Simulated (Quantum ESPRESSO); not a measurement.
# ZrS2 (P-3m1): phonons by level of theory, part 9 of 9

How much do the vibrations of ZrS2 (P-3m1) move from one level of theory to another?

Quantum ESPRESSO 7.5; DFT LDA, scalar-relativistic, plane waves, PseudoDojo norm-conserving pseudopotentials.

So far. Step 38 (Zone-centre analysis, vdW-DF-cx, GBRV ultrasoft): With vdW-DF-cx and GBRV ultrasoft the highest optical mode lies at 324 cm⁻¹, -0.7 % from the first level, in a cell 4.6 % larger. Step 43 (Linear response at Γ, LDA, JTH PAW): The acoustic modes at Γ come out as far as 0.7 cm⁻¹ from zero, where they should vanish, a small numerical error; the Born charges miss their sum rule by 0.089 e, too much: mesh or cutoff is short for the field response.

## Step 44: Zone-centre analysis, LDA, JTH PAW

Level of this step: DFT LDA, scalar-relativistic, plane waves, JTH PAW pseudopotentials (Quantum ESPRESSO).

Contents of dynmat.in:

```
&input
   fildyn = 'g.dyn'
   asr = 'crystal'
   fileig = 'dynmat.eig'
   lperm = .true.
/
```

Started as:

```
$ dynmat.x -in dynmat.in > dynmat.out
```

Output:

```text
[banners, grids, parts of the stress and lines that vanish by symmetry left out]
[banner, memory and clock lines left out]
Program DYNMAT v.7.5

     Reading Dynamical Matrix from file g.dyn
     ...Force constants read
     ...epsilon and Z* read
     Acoustic Sum Rule: || Z*(ASR) - Z*(orig)|| =    7.295282E-02
     Acoustic Sum Rule: ||dyn(ASR) - dyn(orig)||=    8.411820E-06
     A direction for q was not specified:TO-LO splitting will be absent

     Polarizability (A^3 units)
     multiply by 0.216291 for Clausius-Mossotti correction
        65.463849   -0.000000    0.000000
        -0.000000   65.463848    0.000000
[...]
IR activities are in (D/A)^2/amu units

# mode   [cm-1]    [THz]      IR
    1     -0.00   -0.0000    0.0000
    2     -0.00   -0.0000    0.0000
[...]
8    321.67    9.6433    0.0000
    9    326.90    9.8001    3.1311

Electronic dielectric permittivity tensor (relative, adimensional)
[...]
... with zone-center polar mode contributions
[...]
-0.000000   54.212720    0.000000
        -0.000000    0.000000    8.559444

[end of the log left out, with the tail of the file of modes that dynmat.x writes under the same name]
```

Elapsed: 0.46 s, on 1 thread of Arm Neoverse V1, shared host.

This step gave:

| Item | Value |
| --- | --- |
| mean static dielectric constant | 38.99 |

Unit eigenvectors of the mass-weighted matrix after the sum rule; no LO-TO term. The modes at Γ (shares of kinetic energy by element, %):

| mode | frequency (cm⁻¹) | symmetry | Zr % | S % |
| --- | --- | --- | --- | --- |
| 1 | 0.0 | acoustic | 59 | 41 |
| 2 | 0.0 | acoustic | 59 | 41 |
| 3 | 0.0 | acoustic | 59 | 41 |
| 4 | 164.6 | Eu | 41 | 59 |
| 5 | 164.6 | Eu | 41 | 59 |
| 6 | 255.4 | Eg | 0 | 100 |
| 7 | 255.4 | Eg | 0 | 100 |
| 8 | 321.7 | A1g | 0 | 100 |
| 9 | 326.9 | A2u | 41 | 59 |

With LDA and JTH PAW the highest optical mode lies at 327 cm⁻¹, +0.2 % from the first level, in a cell 0.2 % smaller.

## Step 45: All levels side by side

Crystal sum rule. Levels:

| functional | potentials | ecutwfc (Ry) | k mesh | volume (Å³/atom) | pressure (GPa) | gap (eV) | optical mode 1 (cm⁻¹) | optical mode 2 (cm⁻¹) | optical mode 3 (cm⁻¹) | optical mode 4 (cm⁻¹) | optical mode 5 (cm⁻¹) | optical mode 6 (cm⁻¹) | mean ε∞ | CPU time (s) |
| --- | --- | --- | --- | --- | --- | --- | --- | --- | --- | --- | --- | --- | --- | --- |
| LDA | PseudoDojo norm-conserving | 70 | 9x9x4 | 21.1 | 0 | 0.507 | 163.8 | 163.8 | 255.4 | 255.4 | 321 | 326.1 | 11.85 | 2251 |
| PBEsol | PseudoDojo norm-conserving | 66 | 9x9x4 | 22.36 | 0.01 | 0.803 | 157.6 | 157.6 | 250.2 | 250.2 | 312.7 | 323.2 | 10.41 | 2221 |
| PBE | PseudoDojo norm-conserving | 66 | 9x9x4 | 26.02 | 0.02 | 1.146 | 144.9 | 144.9 | 242.9 | 242.9 | 304.2 | 318.6 | 7.994 | 3129 |
| PBE+D3(BJ) | GBRV ultrasoft | 40 | 9x9x4 | 21.79 | 0.01 | 0.697 | 156.5 | 156.5 | 250.6 | 250.6 | 321.6 | 323.6 | 10.46 | 1560 |
| Wu-Cohen GGA | GBRV ultrasoft | 40 | 9x9x4 | 22.35 | 0 | 0.798 | 157.1 | 157.1 | 249.7 | 249.7 | 311.9 | 322.4 | 10.43 | 1549 |
| vdW-DF-cx | GBRV ultrasoft | 40 | 9x9x4 | 22.06 | 0 | 0.742 | 156.8 | 156.8 | 249.9 | 249.9 | 317 | 323.8 | 10.51 | 2202 |
| LDA | JTH PAW | 40 | 9x9x4 | 21.06 | -0.03 | 0.506 | 164.6 | 164.6 | 255.4 | 255.4 | 321.7 | 326.9 | 11.87 | 1267 |

## Step 46: Results

```
space group after relaxation                                                            : P-3m1
volume per atom                                                                         : 21.1 Å³
gap on the k-mesh                                                                       : 0.507 eV
highest optical zone-centre mode (no LO-TO term)                                        : 326.1 cm⁻¹
lowest optical zone-centre mode                                                         : 163.8 cm⁻¹
highest mode moved by the LO-TO term (probably not converged in the k mesh)             : 346.7 cm⁻¹
mean high-frequency dielectric constant (probably not converged in the k mesh)          : 11.9
largest Born charge in size (third of the trace) (probably not converged in the k mesh) : 5.57 e
mean static dielectric constant (probably not converged in the k mesh)                  : 39.2
imaginary optical modes at the zone centre, first level (no q mesh in this session)     : none
highest listed optical mode, LDA with PseudoDojo NC                                     : 326.1 cm⁻¹
highest listed optical mode, PBEsol with PseudoDojo NC                                  : 323.2 cm⁻¹
highest listed optical mode, PBE with PseudoDojo NC                                     : 318.6 cm⁻¹
highest listed optical mode, PBE+D3(BJ) with GBRV ultrasoft                             : 323.6 cm⁻¹
highest listed optical mode, Wu-Cohen GGA with GBRV ultrasoft                           : 322.4 cm⁻¹
highest listed optical mode, vdW-DF-cx with GBRV ultrasoft                              : 323.8 cm⁻¹
highest listed optical mode, LDA with JTH PAW                                           : 326.9 cm⁻¹
```

What this shows: Counted from their means, the levels span 22.2 % in volume and 2.6 % in the highest listed mode. ε∞ runs from 7.994 to 11.87 over the levels. At the LDA level the optical modes of ZrS2 (P-3m1) at the zone centre (no LO-TO term) run from 164 to 326 cm⁻¹. Along the directions run, the highest mode that the macroscopic field moves lies at 347 cm⁻¹. Lattice motion raises the mean dielectric constant from 11.85 to 39.24. The Born charges miss their sum rule by 0.085 e, a sign that the k mesh or the cutoff is short for the field response. ε∞, the Born charges and what follows from them are probably not converged in the k mesh. Of the 6 optical modes, 3 are infrared active alone and 3 are Raman active alone; inversion symmetry keeps the two sets apart. These are harmonic frequencies at zero temperature: anharmonic shifts and linewidths and thermal expansion are left out. The structure comes from a database and need not be the phase that is stable at ambient conditions.

Comparison with the measured values:

| quantity | measured | LDA PseudoDojo norm-conserving, Quantum ESPRESSO | PBEsol PseudoDojo norm-conserving, Quantum ESPRESSO | PBE PseudoDojo norm-conserving, Quantum ESPRESSO | PBE D3(BJ) GBRV ultrasoft, Quantum ESPRESSO | Wu-Cohen GBRV ultrasoft, Quantum ESPRESSO | vdW-DF-cx GBRV ultrasoft, Quantum ESPRESSO | LDA JTH, Quantum ESPRESSO |
| --- | --- | --- | --- | --- | --- | --- | --- | --- |
| lattice constant a (Å) | 3.663 | 3.596 (-1.8 %) | 3.627 (-1.0 %) | 3.685 (+0.6 %) | 3.633 (-0.8 %) | 3.632 (-0.9 %) | 3.633 (-0.8 %) | 3.594 (-1.9 %) |
| lattice constant c (Å) | 5.821 | 5.653 (-2.9 %) | 5.886 (+1.1 %) | 6.637 (+14.0 %) | 5.717 (-1.8 %) | 5.870 (+0.9 %) | 5.791 (-0.5 %) | 5.649 (-2.9 %) |
| band gap (gap on the k-mesh) (eV) | 1.68 | 0.51 (-1.17 eV) | 0.76 (-0.92 eV) | 1.12 (-0.56 eV) | 0.66 (-1.02 eV) | 0.75 (-0.93 eV) | 0.70 (-0.98 eV) | 0.46 (-1.22 eV) |
| Raman mode, Eg in-plane (cm⁻¹) | 248.8 | - | 250 (+0.6 %) | 243 (-2.4 %) | - | 250 (+0.4 %) | 250 (+0.4 %) | 255 (+2.7 %) |
| Raman mode, A1g out-of-plane (cm⁻¹) | 332.7 | - | 313 (-6.0 %) | 304 (-8.6 %) | - | 312 (-6.3 %) | 317 (-4.7 %) | 322 (-3.3 %) |

Measured values from arxiv:2212.01429 (2022), arxiv:2210.12074 (2022) and pmc:11193816 (2024).

How well it matches: The lattice constant a is off by -1.8 % at LDA PseudoDojo norm-conserving, Quantum ESPRESSO: a clear miss. Of the levels listed, nearest comes PBE PseudoDojo norm-conserving, Quantum ESPRESSO (+0.6 %). The lattice constant c is off by -2.9 % at LDA PseudoDojo norm-conserving, Quantum ESPRESSO: a clear miss. Of the levels listed, nearest comes vdW-DF-cx GBRV ultrasoft, Quantum ESPRESSO (-0.5 %). The band gap is off by -1.17 eV at LDA PseudoDojo norm-conserving, Quantum ESPRESSO. Of the levels listed, nearest comes PBE PseudoDojo norm-conserving, Quantum ESPRESSO (-0.56 eV). Local and semilocal functionals usually give gaps below the measured ones. The computed gap is read on a k-mesh, which can miss the band edges. Zero-point and thermal motion shift the measured gap. For the Raman mode, of the levels listed nearest comes Wu-Cohen GBRV ultrasoft, Quantum ESPRESSO (+0.4 %, good agreement) and farthest LDA JTH, Quantum ESPRESSO (+2.7 %, good agreement). For the Raman mode, of the levels listed nearest comes LDA JTH, Quantum ESPRESSO (-3.3 %, fair agreement) and farthest PBE PseudoDojo norm-conserving, Quantum ESPRESSO (-8.6 %, a clear miss). The grades are ours: good and fair within 0.7 and 1.5 % for the lattice constant a, 0.8 and 2 % for the lattice constant c and 3 and 7 % for the Raman mode. For lattice constants and Raman mode the calculation has a static lattice, without zero-point motion or thermal expansion. Limits of convergence are named above.

[Host names and launcher messages were left out of these logs when they were recorded.]

[Logs are printed without paths, hosts, clocks, repeated set-up lines and the standing remarks that a program may print on its own settings, such as how far it seeks lower states.]

[Hosts, paths, dates, database ids (printed as entryN), source tags and the programs' standing remarks are cut or masked in the printed files.]
